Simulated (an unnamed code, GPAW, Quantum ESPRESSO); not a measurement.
# Simulated XPS, UPS and emission spectra of TiS2, part 7 of 9

What would valence photoemission of TiS2 look like, and what sets its shape?

unnamed code, Quantum ESPRESSO 7.5 and GPAW 26.7.0; DFT, PBEsol, plane-wave PAW, default files, scalar-relativistic (the session's first sound run).

So far. Step 5 (The same cell in Quantum ESPRESSO): The run ends at a pressure of -3.04 GPa, with forces up to 0.27 eV/Å. Step 8 (Quantum ESPRESSO: bands): Of the bands kept, 6 cross the Fermi level on this path.

## 9. GPAW, plane waves

This step: DFT, PBEsol, PAW datasets of GPAW, plane waves, scalar-relativistic (GPAW 26.7.0).

GPAW, with its own PAW datasets and plane waves, is a further check on the main run's cell.

Input file run.py:

```python
import json
import numpy as np
from ase import Atoms
from ase.parallel import paropen
from gpaw import GPAW, PW, FermiDirac, Mixer, MixerDif, setup_paths

setup_paths.insert(0, '.')
atoms = Atoms(['Ti', 'Ti', 'Ti', 'S', 'S', 'S', 'S', 'S', 'S'],
              cell=[[3.42053, 0.0, 0.0], [-1.710265, 2.962266, 0.0], [0.0, 0.0, 20.182872]],
              scaled_positions=[[0.0, 0.0, 0.145561], [0.0, 0.0, 0.854439], [0.0, 0.0, 0.5], [0.666667, 0.333333, 0.429805], [0.666667, 0.333333, 0.075568], [0.666667, 0.333333, 0.784249], [0.333333, 0.666667, 0.215751], [0.333333, 0.666667, 0.924432], [0.333333, 0.666667, 0.570195]],
              pbc=(True, True, True))
params = dict(mode=PW(420),
              xc='PBEsol',
              kpts={'size': (12, 12, 2), 'gamma': True},
              occupations=FermiDirac(0.05),
              nbands=-22,
              maxiter=200,
              txt='gs.txt')
atoms.calc = calc = GPAW(**params)
atoms.get_potential_energy()
ef = calc.get_fermi_level()
nk, ns = len(calc.get_ibz_k_points()), calc.get_number_of_spins()
out = dict(free=atoms.get_potential_energy(force_consistent=True), ef=ef, nel=calc.get_number_of_electrons(), cell=atoms.cell[:], frac=atoms.get_scaled_positions(wrap=False),
           eig=[[calc.get_eigenvalues(k, s) for k in range(nk)] for s in range(ns)], forces=atoms.get_forces(apply_constraint=False))
dense = calc.fixed_density(kpts={'size': (18, 18, 4), 'gamma': True}, txt='dos.txt')
out['eig_dense'] = [[dense.get_eigenvalues(k, s) for k in range(len(dense.get_ibz_k_points()))] for s in range(ns)]
dos = dense.dos(shift_fermi_level=False)
e = ef + np.arange(-28, 12, 0.05)
out['e'], out['dos'] = e - ef, dos.raw_dos(e, width=0.1)
kpts = [[0.0, 0.0, 0.0], [0.05, 0.0, 0.0], [0.1, 0.0, 0.0], [0.15, 0.0, 0.0], ..., [0.333333, 0.333333, 0.0]]  # list cut here
bands = calc.fixed_density(kpts=kpts, symmetry='off', txt='bands.txt', convergence={'bands': -5})
out['band_e'] = [[bands.get_eigenvalues(k, s) for k in range(len(kpts))] for s in range(ns)]
with paropen('out.json', 'w') as f:
    json.dump(out, f, default=lambda a: a.tolist())
```

On the command line:

```sh
gpaw-setup -f PBEsol Ti > setup.log
gpaw-setup -f PBEsol S > setup.log
OMP_NUM_THREADS=1 mpirun -n 4 gpaw python run.py > run.log
```

Numbers of over 12 decimals in the logs are rounded to 6 here.

The log of the run:

```text
__  _  _
 | _ |_)|_||  |
 |__||  | ||/\| - 26.7.0

units:  Angstrom and eV
cores:  4
OpenMP: True

Versions:

Paths:

Git-hashes:

OMP_NUM_THREADS: 1

Environment variables:
  GPAW_CPUPY:          False
  GPAW_DEBUG:          False
  GPAW_MPI_BACKEND:    cgpaw
  GPAW_MPI_OPTIONS:    None
  GPAW_NO_C_EXTENSION: False
  GPAW_NO_GPU_MPI:     False
  GPAW_TRACE:          False
  GPAW_USE_GPUS:       False

Input parameters:
  mode=PW(ecut=420.0),
  kpts=MonkhorstPack(size=(12, 12, 2), gamma=True),
  maxiter=200,
  nbands=-22,
  occupations=Occupations(name='fermi-dirac', width=0.05, fixmagmom=False),
  xc=XC(name='PBEsol')

Diagonalizing LCAO Hamiltonian
Converting LCAO to pw mode

         S

       Ti
            S

         S

       Ti
            S

         S

       Ti

            S

Atoms  # Å, Bohr magnetons
|   | symbol |         x |        y |         z |    initial magnetic moments |
|---|--------|-----------|----------|-----------|-----------------------------|
| 0 |     Ti |  0.000000 | 0.000000 |  2.937839 | ( 0.0000,  0.0000,  0.0000) |
| 1 |     Ti |  0.000000 | 0.000000 | 17.245033 | ( 0.0000,  0.0000,  0.0000) |
| 2 |     Ti |  0.000000 | 0.000000 | 10.091436 | ( 0.0000,  0.0000,  0.0000) |
| 3 |      S |  1.710267 | 0.987421 |  8.674699 | ( 0.0000,  0.0000,  0.0000) |
| 4 |      S |  1.710267 | 0.987421 |  1.525179 | ( 0.0000,  0.0000,  0.0000) |
| 5 |      S |  1.710267 | 0.987421 | 15.828397 | ( 0.0000,  0.0000,  0.0000) |
| 6 |      S | -0.000002 | 1.974845 |  4.354475 | ( 0.0000,  0.0000,  0.0000) |
| 7 |      S | -0.000002 | 1.974845 | 18.657693 | ( 0.0000,  0.0000,  0.0000) |
| 8 |      S | -0.000002 | 1.974845 | 11.508173 | ( 0.0000,  0.0000,  0.0000) |

Unit cell  # Å
| periodic |         x |        y |         z |   lengths |     angles |
|----------|-----------|----------|-----------|-----------|------------|
|      yes |  3.420530 | 0.000000 |  0.000000 |  3.420530 |  90.000000 |
|      yes | -1.710265 | 2.962266 |  0.000000 |  3.420530 |  90.000000 |
|      yes |  0.000000 | 0.000000 | 20.182872 | 20.182872 | 119.999999 |

Number of symmetries: 2
Symmetry operations  # r_c * U_cc + t_c -> r_c
|   | kind |            matrix            |
|---|------|------------------------------|
| 0 |  E   |  1, 0, 0,  0, 1, 0,  0, 0, 1 |
| 1 |  i   | -1, 0, 0,  0,-1, 0,  0, 0,-1 |

BZ-sampling:
  Number of BZ points: 288
  Number of IBZ points: 148

  Monkhorst-Pack size: [12, 12, 2]
  Monkhorst-Pack shift: [0.041667, 0.041667, 0.25]

K-points  # in reciprocal-cell coordinates
|     |                                coordinates |     weight |
|-----|--------------------------------------------|------------|
|   0 | ( -0.00000000,  -0.00000000,   0.00000000) | 0.00347222 |
|   1 | ( -0.00000000,  -0.00000000,   0.50000000) | 0.00347222 |
|   2 | ( -0.00000000,   0.08333333,   0.00000000) | 0.00694444 |
|   3 | ( -0.00000000,   0.08333333,   0.50000000) | 0.00694444 |
|   4 | ( -0.00000000,   0.16666667,   0.00000000) | 0.00694444 |
|   5 | ( -0.00000000,   0.16666667,   0.50000000) | 0.00694444 |
|   6 | ( -0.00000000,   0.25000000,   0.00000000) | 0.00694444 |
|   7 | ( -0.00000000,   0.25000000,   0.50000000) | 0.00694444 |
|   8 | ( -0.00000000,   0.33333333,   0.00000000) | 0.00694444 |
|   9 | ( -0.00000000,   0.33333333,   0.50000000) | 0.00694444 |
| ... |                                            |            |
| 147 | (  0.50000000,   0.50000000,   0.50000000) | 0.00347222 |

Plane wave coefficients: 4020
Cutoff: 420.0 eV

Spin-components: 1 (collinear spins)
Bands:           58
Projectors:      48
Spin-degeneracy: 2
Datatype:        complex128

  Storage: CPU
  Wave functions: 546_491_776 bytes (136_622_944 per core)
  Projectors: 273_245_888 bytes (68_311_472 per core)

Parallelization:
  kpt:    4
  domain: 1
  band:   1

Density:
  Valence electrons: 72.0
  Components: 1
  Grid points: [18 18 96]
  Charge: 0.0  # |e|

Potential:
  Grid points: [18 18 96]

species:
  Ti:
    name:    Titanium
    Z:       22.0
    valence: 12
    core:    10
    charge:  0.0  # [|e|]
    compensation charges:
      type: gauss
      rc: 0.38  # [Å]
      lmax: 2
    cutoffs:
      filter: 2.23  # [Å]
      core: 1.02  # [Å]
    projectors
    | kind |    occ | energy [eV] | rcut [Å] |
    |------|--------|-------------|----------|
    |   3s |  2.000 |     -62.441 |    1.270 |
    |   4s |  2.000 |      -4.477 |    1.270 |
    |   3p |  6.000 |     -38.776 |    1.058 |
    |   4p |  0.000 |      -1.449 |    1.058 |
    |   3d |  2.000 |      -4.275 |    1.058 |
    |    d |        |      22.937 |    1.058 |

    Using partial waves for Ti as LCAO basis

  S:
    name:    Sulfur
    Z:       16.0
    valence: 6
    core:    10
    charge:  0.0  # [|e|]
    compensation charges:
      type: gauss
      rc: 0.24  # [Å]
      lmax: 2
    cutoffs:
      filter: 1.77  # [Å]
      core: 1.66  # [Å]
    projectors
    | kind |    occ | energy [eV] | rcut [Å] |
    |------|--------|-------------|----------|
    |   3s |  2.000 |     -17.192 |    0.974 |
    |   3p |  4.000 |      -6.978 |    0.979 |
    |    s |        |      10.020 |    0.974 |
    |    p |        |      20.234 |    0.979 |
    |    d |        |       0.000 |    0.900 |

    Using partial waves for S as LCAO basis

Reference energy: -134634.438922  # eV

eigensolver:
  PPCG
  Converge bands: occupied
  niter=2

density mixing:
  MSR1-Mixer
  Pratt-step length: 0.05
  Maximum mixing coefficient: 0.75
  Old densities: 10
  SVD Regularization: 0.005
  Good broyden scale: 1.0
  Trust region scale: 1.0
  Backstep threshold: 4.0
  History deletion threshold: 6.0
  Fourier metric: weight=20.0, sigma=0.015

occupation numbers:
  Fermi-Dirac:
    width: 0.0500  # eV

poisson solver:
  ecut: 3360.0  # eV

xc functional:
  name: PBEsol with 2 nearest neighbor stencil

convergence criteria:
- Maximum [total energy] change in last 3 cyles: 0.0005 eV / valence electron
- Maximum integral of absolute [dens]ity change: 0.0001 electrons / valence electron
- Maximum integral of absolute [eigenst]ate change: 4e-08 eV^2 / valence electron
maximum number of iterations: 200

SCF iterations
|iter     |      energy | eigst |  dens |
|---------|-------------|-------|-------|
|iter:   1|  -61.706713 | +0.13 |       |
|iter:   2|  -61.095243 | -1.18 | -1.03 |
|iter:   3|  -59.641852 | -1.17 | -1.12 |
|iter:   4|  -59.431557 | -1.37 | -1.38 |
|iter:   5|  -59.746380 | -1.96 | -1.69 |
|iter:   6|  -59.708000 | -1.99 | -1.65 |
|iter:   7|  -59.469067 | -2.48 | -1.74 |
|iter:   8|  -59.416945 | -2.54 | -1.92 |
|iter:   9|  -59.416393 | -3.65 | -2.67 |
|iter:  10|  -59.415685c| -4.69 | -2.93 |
|iter:  11|  -59.415672c| -5.38 | -3.33 |
|iter:  12|  -59.415660c| -6.50 | -3.87 |
|iter:  13|  -59.415664c| -7.75c| -4.53c|

Converged in 13 steps
Energy contributions relative to reference atoms: (reference = -134634.438922)

Energy contributions:
  Kinetic:          47.883691
  Coulomb:         -57.570480
  Zero:              0.523816
  External:          0.000000
  Xc:              -50.247579
  Entropy:          -0.010224
  Spinorbit:         0.000000
  ----------------------------
  Free energy:     -59.420776
  Extrapolated:    -59.415664

dipole moment: (-16.464795, -28.517863, 0.000012)  # |e|*Ang

Fermi level: 3.925
Eigenvalues  # (at kpt = [-0.000, -0.000, 0.000])
| band index |      eig [eV] | occ [0-2] |
|------------|---------------|-----------|
|          0 |       -53.512 |     2.000 |
|        ... |               |           |
|         24 |         1.179 |     2.000 |
|         25 |         1.181 |     2.000 |
|         26 |         1.181 |     2.000 |
|         27 |         2.132 |     2.000 |
|         28 |         2.504 |     2.000 |
|         29 |         3.188 |     2.000 |
|         30 |         3.924 |     1.002 |
|         31 |         3.924 |     1.002 |
|         32 |         3.960 |     0.660 |
|         33 |         3.960 |     0.660 |
|         34 |         3.982 |     0.480 |
|         35 |         3.982 |     0.480 |
|         36 |         4.367 |     0.000 |
|         37 |         4.367 |     0.000 |
|         38 |         4.377 |     0.000 |
|         39 |         4.377 |     0.000 |
|        ... |               |           |
|         57 |        12.244 |     0.000 |

No gap
No difference between direct/indirect transitions

Forces  # eV/Ang
|        x |        y |        z |
|----------|----------|----------|
|  0.00000 | -0.00000 |  0.01029 |  # Ti   0
| -0.00000 |  0.00000 | -0.01029 |  # Ti   1
|  0.00000 |  0.00000 |  0.00000 |  # Ti   2
| -0.00001 | -0.00002 |  0.21546 |  # S    3
| -0.00001 | -0.00002 |  0.14706 |  # S    4
| -0.00001 | -0.00002 |  0.19031 |  # S    5
|  0.00001 |  0.00002 | -0.19031 |  # S    6
|  0.00001 |  0.00002 | -0.14706 |  # S    7
|  0.00001 |  0.00002 | -0.21546 |  # S    8

  Init:     7.736  # ╸
  Forces:   1.159  #

Max RSS: 1443.613  # MiB
```

This step gave:

```
free energy            : -59.4208 eV
Fermi energy           : 3.925 eV
DOS at the Fermi level : 0.773 states/eV/cell
```

The electronic bands at the labelled points (eV, zero at the Fermi level; # counts the bands kept):

```csv
point,#21,#22,#23,#24,#25,#26,#27,#28
Γ,0.04,0.04,0.06,0.06,0.44,0.44,0.45,0.45
halfway,-1.19,-1.17,-0.99,-0.79,0.35,0.39,0.44,1.46
M,-1.62,-1.45,-1.39,-1.34,0.03,0.07,0.16,1.48
halfway,-2.25,-2.11,-1.98,-1.83,0.68,0.72,0.81,1.55
K,-2.35,-2.35,-2.27,-2.27,1.10,1.10,1.11,1.55
halfway,-1.98,-1.13,-1.05,-0.93,0.74,0.79,0.83,1.25
Γ,0.04,0.04,0.06,0.06,0.44,0.44,0.45,0.45
halfway,0.04,0.04,0.06,0.06,0.44,0.44,0.45,0.45
A,0.04,0.04,0.06,0.06,0.44,0.44,0.45,0.45
halfway,-1.19,-1.17,-1.00,-0.78,0.35,0.38,0.45,1.46
L,-1.61,-1.45,-1.39,-1.34,0.02,0.09,0.16,1.48
halfway,-2.25,-2.10,-1.99,-1.82,0.67,0.74,0.81,1.55
H,-2.36,-2.36,-2.27,-2.27,1.10,1.10,1.11,1.55
halfway,-1.98,-1.15,-1.02,-0.94,0.75,0.77,0.83,1.24
A,0.04,0.04,0.06,0.06,0.44,0.44,0.45,0.45
jump to L,-1.61,-1.45,-1.39,-1.34,0.02,0.09,0.16,1.48
halfway,-1.61,-1.45,-1.39,-1.34,0.03,0.08,0.16,1.48
M,-1.62,-1.45,-1.39,-1.34,0.03,0.07,0.16,1.48
jump to H,-2.36,-2.36,-2.27,-2.27,1.10,1.10,1.11,1.55
halfway,-2.35,-2.35,-2.27,-2.27,1.10,1.10,1.11,1.55
K,-2.35,-2.35,-2.27,-2.27,1.10,1.10,1.11,1.55
```

The DOS has structure finer than the step of the table below, so its rows give means over 1 eV, whole bins alone (the curve runs from -14.8 to 5.75 eV). Peaks (eV: height): -11.8: 22.0, -4.0: 13.4, -2.8: 23.8, -1.6: 10.1, 0.7: 9.89, 1.6: 20.9, 3.5: 11.5.

Table of DOS by E, zero at the Fermi level; means over each step:

E (eV), DOS (states/eV/cell) and a bar:
```
      -14        0.1 
      -13        2.2 ######
      -12        9.7 ##########################
      -11        0.0 
      -10        0.0 
       -9        0.0 
       -8        0.0 
       -7        0.0 
       -6        0.0 
       -5        2.8 #######
       -4        8.8 #######################
       -3       11.3 ##############################
       -2        7.6 ####################
       -1        5.1 ##############
        0        2.4 ######
        1        8.3 ######################
        2        7.7 ####################
        3        7.2 ###################
        4        4.8 #############
        5        0.0
```

(Continued in part 8 of 9.)

[Logs are printed without paths, hosts, clocks, repeated set-up lines and the standing remarks that a program may print on its own settings, such as how far it seeks lower states.]

[Hosts, paths, dates, database ids (printed as entryN), source tags and the programs' standing remarks are cut or masked in the printed files.]

[Maps of the electrostatic potential energy from the unnamed code leave out the sawtooth potential of an applied field or a dipole correction, so their vacuum need not be flat; work functions include it.]

[Peak lists hold at most the 14 tallest peaks of each spectrum; further lines can be left out.]
